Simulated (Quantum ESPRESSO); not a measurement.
# Band extrema and thermoelectric coefficients of BP, part 2 of 5

Wanted: the gap, valleys, effective masses and constant-relaxation-time transport of BP.

Quantum ESPRESSO 7.5; DFT LDA, scalar-relativistic, plane waves, GBRV ultrasoft pseudopotentials.

So far, gap on the ground-state mesh (eV): step 2 (a first look on a coarse mesh) 1.30.

## Step 3: Ground state

The self-consistent density of the unstrained cell, on which its band runs build.

The input, scf.in:

```
 &control
    calculation='scf',
    prefix='x',
    outdir='./tmp',
    pseudo_dir='./pseudo',
    tprnfor=.true.,
    tstress=.true.,
 /
 &system
    ibrav=0,
    nat=2,
    ntyp=2,
    ecutwfc=40.0,
    ecutrho=240.0,
    occupations='fixed',
    nbnd=6,
 /
 &electrons
    conv_thr=1.0d-12,
    mixing_beta=0.7,
    electron_maxstep=100,
 /
ATOMIC_SPECIES
 B      10.8100  B.upf
 P      30.9738  P.upf
CELL_PARAMETERS angstrom
     0.000000000    2.269000000    2.269000000
     2.269000000    0.000000000    2.269000000
     2.269000000    2.269000000    0.000000000
ATOMIC_POSITIONS crystal
 B      0.000000000   0.000000000   0.000000000
 P      0.250000000   0.250000000   0.250000000
K_POINTS automatic
 10 10 10 0 0 0
```

Command:

```console
> OMP_NUM_THREADS=1 mpirun -n 4 pw.x -nk 4 -in scf.in > scf.out
```

The log of the run:

```text
[banner, memory and clock lines left out]
Program PWSCF v.7.5

     Message from routine setup:
     using ibrav=0 with symmetry is DISCOURAGED, use correct ibrav instead

     G-vector sticks info

     bravais-lattice index     =            0
     lattice parameter (alat)  =       6.0638  a.u.
     unit-cell volume          =     157.6631 (a.u.)^3
     number of atoms/cell      =            2
     number of atomic types    =            2
     number of electrons       =         8.00
     number of Kohn-Sham states=            6
     kinetic-energy cutoff     =      40.0000  Ry
     charge density cutoff     =     240.0000  Ry
     scf convergence threshold =      1.0E-12
     mixing beta               =       0.7000
     number of iterations used =            8  plain     mixing
     Exchange-correlation=  SLA  PZ   NOGX NOGC
                           (   1   1   0   0   0   0   0)

     celldm(1)=   6.063849  celldm(2)=   0.000000  celldm(3)=   0.000000
     celldm(4)=   0.000000  celldm(5)=   0.000000  celldm(6)=   0.000000

     crystal axes: (cart. coord. in units of alat)
               a(1) = (   0.000000   0.707107   0.707107 )
               a(2) = (   0.707107   0.000000   0.707107 )
               a(3) = (   0.707107   0.707107   0.000000 )

     reciprocal axes: (cart. coord. in units 2 pi/alat)
               b(1) = ( -0.707107  0.707107  0.707107 )
               b(2) = (  0.707107 -0.707107  0.707107 )
               b(3) = (  0.707107  0.707107 -0.707107 )

     PseudoPot. # 1 for B  read from file:
     ./pseudo/B.upf
     Pseudo is Ultrasoft + core correction, Zval =  3.0
     Using radial grid of  781 points,  4 beta functions with:
                l(1) =   0
                l(2) =   0
                l(3) =   1
                l(4) =   1
     Q(r) pseudized with  8 coefficients,  rinner =    1.100   1.100   1.100

     PseudoPot. # 2 for P  read from file:
     ./pseudo/P.upf
     Pseudo is Ultrasoft + core correction, Zval =  5.0
     Using radial grid of  903 points,  6 beta functions with:
                l(1) =   0
                l(2) =   0
                l(3) =   1
                l(4) =   1
                l(5) =   2
                l(6) =   2
     Q(r) pseudized with  8 coefficients,  rinner =    1.300   1.300   1.300
                                                       1.300   1.300

     atomic species   valence    mass     pseudopotential
     B                 3.00    10.81000     B ( 1.00)
     P                 5.00    30.97380     P ( 1.00)

     24 Sym. Ops. (no inversion) found

   Cartesian axes

     site n.     atom                  positions (alat units)
         1        B      tau(   1) = (   0.0000000   0.0000000   0.0000000  )
         2        P      tau(   2) = (   0.3535534   0.3535534   0.3535534  )

     number of k points=    47
                       cart. coord. in units 2pi/alat
        k(    1) = (   0.0000000   0.0000000   0.0000000), wk =   0.0020000
        k(    2) = (   0.0707107   0.0707107  -0.0707107), wk =   0.0160000
        k(    3) = (   0.1414214   0.1414214  -0.1414214), wk =   0.0160000
        k(    4) = (   0.2121320   0.2121320  -0.2121320), wk =   0.0160000
        k(    5) = (   0.2828427   0.2828427  -0.2828427), wk =   0.0160000
        k(    6) = (  -0.3535534  -0.3535534   0.3535534), wk =   0.0080000
        k(    7) = (   0.1414214  -0.0000000   0.0000000), wk =   0.0120000
        k(    8) = (   0.2121320   0.0707107  -0.0707107), wk =   0.0480000
        k(    9) = (   0.2828427   0.1414214  -0.1414214), wk =   0.0480000
        k(   10) = (   0.3535534   0.2121320  -0.2121320), wk =   0.0480000
        k(   11) = (  -0.2828427  -0.4242641   0.4242641), wk =   0.0480000
        k(   12) = (  -0.2121320  -0.3535534   0.3535534), wk =   0.0480000
        k(   13) = (  -0.1414214  -0.2828427   0.2828427), wk =   0.0480000
        k(   14) = (  -0.0707107  -0.2121320   0.2121320), wk =   0.0480000
        k(   15) = (   0.0000000  -0.1414214   0.1414214), wk =   0.0240000
        k(   16) = (   0.2828427  -0.0000000   0.0000000), wk =   0.0120000
[...]
k(   40) = (   0.0000000  -0.2828427   0.4242641), wk =   0.0480000
        k(   41) = (  -0.1414214  -0.5656854   0.7071068), wk =   0.0480000
        k(   42) = (  -0.0707107  -0.4949747   0.6363961), wk =   0.0960000
        k(   43) = (   0.0000000  -0.4242641   0.5656854), wk =   0.0480000
        k(   44) = (  -0.7071068   0.1414214   0.0000000), wk =   0.0240000
        k(   45) = (  -0.1414214  -0.4242641   0.7071068), wk =   0.0480000
        k(   46) = (  -0.0707107  -0.3535534   0.6363961), wk =   0.0480000
        k(   47) = (  -0.7071068   0.2828427   0.0000000), wk =   0.0240000

     Dense  grid:     9841 G-vectors     FFT dimensions: (  30,  30,  30)

     Smooth grid:     5329 G-vectors     FFT dimensions: (  25,  25,  25)

     Initial potential from superposition of free atoms

     starting charge       7.9996, renormalised to       8.0000
     Starting wfcs are    8 randomized atomic wfcs

     per-process dynamical memory:    13.5 Mb

     Self-consistent Calculation

     iteration #  1     ecut=    40.00 Ry     beta= 0.70
     Davidson diagonalization with overlap
     ethr =  1.00E-02,  avg # of iterations =  3.1

     total energy              =     -21.96986667 Ry
     estimated scf accuracy    <       0.16162255 Ry

     iteration #  2     ecut=    40.00 Ry     beta= 0.70
     Davidson diagonalization with overlap
     ethr =  2.02E-03,  avg # of iterations =  2.0

     total energy              =     -22.00445858 Ry
     estimated scf accuracy    <       0.02814759 Ry

     iteration #  3     ecut=    40.00 Ry     beta= 0.70
     Davidson diagonalization with overlap
     ethr =  3.52E-04,  avg # of iterations =  2.1

     total energy              =     -22.00927592 Ry
     estimated scf accuracy    <       0.00036240 Ry

     iteration #  4     ecut=    40.00 Ry     beta= 0.70
     Davidson diagonalization with overlap
     ethr =  4.53E-06,  avg # of iterations =  5.8

     total energy              =     -22.00954889 Ry
     estimated scf accuracy    <       0.00015507 Ry

     iteration #  5     ecut=    40.00 Ry     beta= 0.70
     Davidson diagonalization with overlap
     ethr =  1.94E-06,  avg # of iterations =  2.4

     total energy              =     -22.00959744 Ry
     estimated scf accuracy    <       0.00000737 Ry

     iteration #  6     ecut=    40.00 Ry     beta= 0.70
     Davidson diagonalization with overlap
     ethr =  9.21E-08,  avg # of iterations =  5.2

     total energy              =     -22.00961506 Ry
[...]
iteration #  8     ecut=    40.00 Ry     beta= 0.70
     Davidson diagonalization with overlap
     ethr =  1.30E-09,  avg # of iterations =  1.0

     total energy              =     -22.00961531 Ry
     estimated scf accuracy    <       0.00000007 Ry

     iteration #  9     ecut=    40.00 Ry     beta= 0.70
     Davidson diagonalization with overlap
     ethr =  9.00E-10,  avg # of iterations =  1.0

     total energy              =     -22.00961529 Ry
     estimated scf accuracy    <       0.00000004 Ry

     iteration # 10     ecut=    40.00 Ry     beta= 0.70
     Davidson diagonalization with overlap
     ethr =  4.56E-10,  avg # of iterations =  1.3

     total energy              =     -22.00961529 Ry
     estimated scf accuracy    <          3.8E-09 Ry

     iteration # 11     ecut=    40.00 Ry     beta= 0.70
     Davidson diagonalization with overlap
     ethr =  4.70E-11,  avg # of iterations =  3.0

     total energy              =     -22.00961529 Ry
     estimated scf accuracy    <          2.5E-10 Ry

     iteration # 12     ecut=    40.00 Ry     beta= 0.70
     Davidson diagonalization with overlap
     ethr =  3.10E-12,  avg # of iterations =  4.0

     total energy              =     -22.00961529 Ry
     estimated scf accuracy    <          3.1E-10 Ry

     iteration # 13     ecut=    40.00 Ry     beta= 0.70
     Davidson diagonalization with overlap
     ethr =  3.10E-12,  avg # of iterations =  2.0

     total energy              =     -22.00961529 Ry
     estimated scf accuracy    <          1.2E-10 Ry

     iteration # 14     ecut=    40.00 Ry     beta= 0.70
     Davidson diagonalization with overlap
     ethr =  1.50E-12,  avg # of iterations =  1.1

     total energy              =     -22.00961529 Ry
     estimated scf accuracy    <          5.0E-12 Ry

     iteration # 15     ecut=    40.00 Ry     beta= 0.70
     Davidson diagonalization with overlap
     ethr =  1.00E-13,  avg # of iterations =  4.1

     End of self-consistent calculation

          k = 0.0000 0.0000 0.0000 (   645 PWs)   bands (ev):

    -6.3866   9.0136   9.0136   9.0136  12.3873  12.3873

          k = 0.0707 0.0707-0.0707 (   673 PWs)   bands (ev):

    -6.2067   7.7211   8.7200   8.7200  12.7924  12.7946

          k = 0.1414 0.1414-0.1414 (   661 PWs)   bands (ev):

    -5.6736   5.3890   8.1635   8.1635  13.0098  13.5051

          k = 0.2121 0.2121-0.2121 (   664 PWs)   bands (ev):

    -4.8167   3.0348   7.6769   7.6769  12.9270  13.8283

          k = 0.2828 0.2828-0.2828 (   664 PWs)   bands (ev):

    -3.7475   1.0149   7.3686   7.3686  12.8207  13.7563

          k =-0.3536-0.3536 0.3536 (   652 PWs)   bands (ev):

    -3.0569   0.0006   7.2646   7.2646  12.7792  13.6805

          k = 0.1414-0.0000 0.0000 (   669 PWs)   bands (ev):

    -6.1466   8.1718   8.1718   8.2409  11.9421  13.4879

          k = 0.2121 0.0707-0.0707 (   674 PWs)   bands (ev):

    -5.7306   6.1964   7.5441   8.0165  12.1003  14.1011

          k = 0.2828 0.1414-0.1414 (   663 PWs)   bands (ev):

    -4.9784   3.8774   7.0839   7.4431  12.5821  14.2306

          k = 0.3536 0.2121-0.2121 (   671 PWs)   bands (ev):

    -3.9592   1.7434   6.8697   6.8747  12.7276  14.1707

          k =-0.2828-0.4243 0.4243 (   677 PWs)   bands (ev):

    -3.0107   0.2698   6.4571   6.9146  12.8065  14.1061

          k =-0.2121-0.3536 0.3536 (   670 PWs)   bands (ev):

    -3.2654   0.6322   6.2537   7.1998  13.0154  14.1213

          k =-0.1414-0.2828 0.2828 (   665 PWs)   bands (ev):

    -4.3207   2.4197   6.3023   7.6810  13.2851  13.9287

          k =-0.0707-0.2121 0.2121 (   667 PWs)   bands (ev):

    -5.2652   4.6471   6.6277   8.2691  13.4331  13.4891

          k = 0.0000-0.1414 0.1414 (   676 PWs)   bands (ev):

    -5.9087   6.7665   7.3695   8.7486  12.8634  13.1777

          k = 0.2828-0.0000 0.0000 (   673 PWs)   bands (ev):

    -5.4337   6.4450   6.8615   6.8615  11.1368  15.0562

          k = 0.3536 0.0707-0.0707 (   670 PWs)   bands (ev):

[...]
k = 0.4243 0.1414-0.1414 (   676 PWs)   bands (ev):

[...]
k =-0.2121-0.4950 0.4950 (   676 PWs)   bands (ev):

[...]
k =-0.1414-0.4243 0.4243 (   685 PWs)   bands (ev):

[...]
k =-0.0707-0.3536 0.3536 (   677 PWs)   bands (ev):

[...]
k = 0.0000-0.2828 0.2828 (   660 PWs)   bands (ev):

[...]
k = 0.4243 0.0000-0.0000 (   665 PWs)   bands (ev):

[...]
k = 0.4950 0.0707-0.0707 (   682 PWs)   bands (ev):

[...]
k =-0.1414-0.5657 0.5657 (   680 PWs)   bands (ev):

[...]
k =-0.0707-0.4950 0.4950 (   681 PWs)   bands (ev):

[...]
k =-0.0000-0.4243 0.4243 (   682 PWs)   bands (ev):

[...]
k = 0.5657-0.0000 0.0000 (   676 PWs)   bands (ev):

[...]
k =-0.0707-0.6364 0.6364 (   676 PWs)   bands (ev):

[...]
k = 0.0000-0.5657 0.5657 (   678 PWs)   bands (ev):

[...]
k =-0.7071 0.0000 0.0000 (   692 PWs)   bands (ev):

[...]
k = 0.2828 0.1414 0.0000 (   668 PWs)   bands (ev):

[...]
k = 0.3536 0.2121-0.0707 (   666 PWs)   bands (ev):

[...]
k =-0.2828-0.4243 0.5657 (   671 PWs)   bands (ev):

[...]
k =-0.2121-0.3536 0.4950 (   676 PWs)   bands (ev):

[...]
k = 0.4243 0.1414-0.0000 (   670 PWs)   bands (ev):

[...]
k =-0.2121-0.4950 0.6364 (   670 PWs)   bands (ev):

[...]
k =-0.1414-0.4243 0.5657 (   679 PWs)   bands (ev):

[...]
k =-0.0707-0.3536 0.4950 (   675 PWs)   bands (ev):

[...]
k = 0.0000-0.2828 0.4243 (   675 PWs)   bands (ev):

[...]
k =-0.1414-0.5657 0.7071 (   676 PWs)   bands (ev):

[...]
k =-0.0707-0.4950 0.6364 (   683 PWs)   bands (ev):

[...]
k = 0.0000-0.4243 0.5657 (   676 PWs)   bands (ev):

    -1.6686   1.1463   2.7339   5.1316  12.2940  16.1269

          k =-0.7071 0.1414 0.0000 (   674 PWs)   bands (ev):

    -1.4710   0.6790   4.3224   4.3560  11.3603  11.7145

          k =-0.1414-0.4243 0.7071 (   676 PWs)   bands (ev):

    -2.1434   1.6022   3.3544   4.7056  13.5407  14.5965

          k =-0.0707-0.3536 0.6364 (   684 PWs)   bands (ev):

    -1.5812   1.1221   3.1065   4.3307  13.8183  15.1503

          k =-0.7071 0.2828 0.0000 (   682 PWs)   bands (ev):

    -1.3096   1.0047   3.4697   3.6318  13.5513  14.3221

     highest occupied, lowest unoccupied level (ev):     9.0136   10.1988

!    total energy              =     -22.00961529 Ry
     estimated scf accuracy    <          7.7E-13 Ry

     The total energy is the sum of the following terms:
     one-electron contribution =       6.69695102 Ry
     hartree contribution      =       1.25914563 Ry
     xc contribution           =      -8.98247240 Ry
     ewald contribution        =     -20.98323955 Ry

     convergence has been achieved in  15 iterations

     Forces acting on atoms (cartesian axes, Ry/au):

     atom    1 type  1   force =    -0.00000000    0.00000000    0.00000000
     atom    2 type  2   force =    -0.00000000    0.00000000   -0.00000000

     Total force =     0.000000     Total SCF correction =     0.000000

     Computing stress (Cartesian axis) and pressure

          total   stress  (Ry/bohr**3)                   (kbar)     P=      -49.32
  -0.00033527   0.00000000   0.00000000          -49.32        0.00        0.00
   0.00000000  -0.00033527   0.00000000            0.00      -49.32        0.00
   0.00000000   0.00000000  -0.00033527            0.00        0.00      -49.32

     XML data file, charge density, pseudopotentials, collected wavefunctions
```

The job ended after 2.3 s (4 MPI ranks of Arm Neoverse V2, shared host; peak memory 0.08 GiB).

Numbers from this step:

- free energy: -299.4561 eV
- energy per atom: -149.7280 eV
- pressure: -4.932 GPa
- gap on the ground-state mesh: 1.185 eV

At this level the gap is 1.19 eV on the k-mesh of the self-consistent run, which can miss the band edges.

(Part 2 of 5 ends here.)

[Launcher and loader lines and one remark on files are left out of these logs.]

[Logs are printed without paths, hosts, clocks, repeated set-up lines and the standing remarks that a program may print on its own settings, such as how far it seeks lower states.]

[Hosts, paths, dates, database ids (printed as entryN), source tags and the programs' standing remarks are cut or masked in the printed files.]
